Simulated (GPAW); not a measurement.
CaMg2Bi2 (P-3m1), treated twice.

The structure is trigonal, space group P-3m1 (No. 164). Conventional cell: a = 4.730 Å, b = 4.730 Å, c = 7.680 Å, α = 90.00°, β = 90.00°, γ = 120.00°. Nearest to Ca lie 6 Bi at 3.30 Å. Nearest to Mg lie 4 Bi at 2.90 to 2.98 Å. Nearest to Bi lie 4 Mg at 2.90 to 2.98 Å and 3 Ca at 3.30 Å. Farther neighbours are not listed.

```xyz
5
Lattice="4.7300 0.0000 0.0000 -2.3650 4.0963 0.0000 0.0000 0.0000 7.6800" Properties=species:S:1:pos:R:3 pbc="T T T"
Ca    0.0000    0.0000    0.0000
Mg    0.0000    2.7309    4.8376
Mg    2.3650    1.3654    2.8424
Bi    0.0000    2.7309    1.8601
Bi    2.3650    1.3654    5.8199
```

The cell and positions come from the Crystallography Open Database and are kept as given unless a step says otherwise. Spin-orbit coupling is left out unless a run names it.

The first (GPAW, G0W0 on LDA, PAW, 3×3×2 mesh, 112 bands, screening to 48 eV, Godby-Needs plasmon pole) moved the gap on the mesh from 0.53 eV to 1.11 eV.

**Question.** What gap does the second give (GPAW, one-shot PBE0 on LDA, PAW, 3×3×2 mesh, static)?

1.76 eV, that is +0.65 eV from the first. A hybrid holds a fixed share of exchange, and no screening is computed.

The 3×3×2 mesh is coarse for this cell, which bears on the long-range parts of exchange and screening.

Wall times in the study that this comes from, which may hold more runs than are used here (GPAW, CaMg2Bi2, 5 atoms, cutoff 450 eV), all on 4 MPI ranks of AMD EPYC 9R14 (Zen 4), shared host:

| run | level | k-mesh | bands | screening cutoff | frequencies | wall time |
| --- | --- | --- | --- | --- | --- | --- |
| SCF | LDA | 6×6×4 | – | – | – | 31 s |
| states at fixed density | LDA | 3×3×2 | 251 | – | – | 41 s |
| G0W0 | LDA | 3×3×2 | 112 | 48 eV | plasmon pole | 16 s |
| hybrid levels | PBE0 on LDA | 3×3×2 | – | – | – | 4 s |

Each time is that of one step. Some steps read the files of earlier runs, which need not all be listed here.

[Paths, hosts, dates, memory and timing lines, banners, echoed tables and standing remarks are left out of the program output.]

[Logs are printed without paths, hosts, clocks, repeated set-up lines and the standing remarks that a program may print on its own settings, such as how far it seeks lower states.]

[Runs of the session that timed out or met a known fault of the program may be left out.]

[Hosts, paths, dates, database ids (printed as entryN), source tags and the programs' standing remarks are cut or masked in the printed files.]
